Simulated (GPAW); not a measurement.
Bi2SO2 (Pnnm), treated twice.

Symmetry: Pnnm, No. 58, orthorhombic system. Conventional cell: a = 3.877 Å, b = 11.964 Å, c = 3.843 Å, α = 90.00°, β = 90.00°, γ = 90.00°. Bi has 4 O at 2.24 to 2.38 Å and 2 S at 3.05 Å nearest. Nearest to S lie 4 Bi at 3.05 Å. Nearest to O lie 4 Bi at 2.24 to 2.38 Å. Farther neighbours and most contacts between anions are not listed.

```xyz
10
Lattice="3.8773 0.0000 0.0000 0.0000 11.9637 0.0000 0.0000 0.0000 3.8426" Properties=species:S:1:pos:R:3 pbc="T T T"
Bi    1.6259   10.2424    1.9213
Bi    2.2514    1.7213    1.9213
Bi    3.5645    7.7032    0.0000
Bi    0.3128    4.2605    0.0000
S     0.0000    0.0000    0.0000
S     1.9386    5.9818    1.9213
O     1.7099    8.9621    0.0000
O     2.1674    3.0016    0.0000
O     3.6485    8.9834    1.9213
O     0.2288    2.9803    1.9213
```

The cell and positions are those that the Materials Project relaxed with its own functionals (PBE, PBE+U or r2SCAN), kept fixed. Spin-orbit coupling is left out unless a run names it.

The first (GPAW, G0W0 on LDA, PAW, 4×1×4 mesh, 278 bands, screening to 78 eV, Godby-Needs plasmon pole) moved the gap on the mesh from 0.74 eV to 1.12 eV.

What gap does the second give (GPAW, one-shot Hartree-Fock on LDA, PAW, 4×1×4 mesh, static)?

6.53 eV, that is +5.41 eV from the first. Without screening, exchange opens the gap far too much.

The 4×1×4 mesh is coarse for this cell, which bears on the long-range parts of exchange and screening.

Wall times in the study that this comes from, which may hold more runs than are used here (GPAW, Bi2SO2, 10 atoms, cutoff 600 eV), all on 4 MPI ranks of AMD EPYC 9R14 (Zen 4), shared host:

| run | level | k-mesh | bands | screening cutoff | frequencies | wall time |
| --- | --- | --- | --- | --- | --- | --- |
| SCF | LDA | 6×2×6 | – | – | – | 1.7 min |
| states at fixed density | LDA | 4×1×4 | 609 | – | – | 5.2 min |
| G0W0 | LDA | 4×1×4 | 278 | 78 eV | plasmon pole | 2.6 min |
| hybrid levels | Hartree-Fock on LDA | 4×1×4 | – | – | – | 7.4 s |

Each time is that of one step. Some steps read the files of earlier runs, which need not all be listed here.

[Paths, hosts, dates, memory and timing lines, banners, echoed tables and standing remarks are left out of the program output.]

[Logs are printed without paths, hosts, clocks, repeated set-up lines and the standing remarks that a program may print on its own settings, such as how far it seeks lower states.]

[Runs of the session that timed out or met a known fault of the program may be left out.]

[Hosts, paths, dates, database ids (printed as entryN), source tags and the programs' standing remarks are cut or masked in the printed files.]
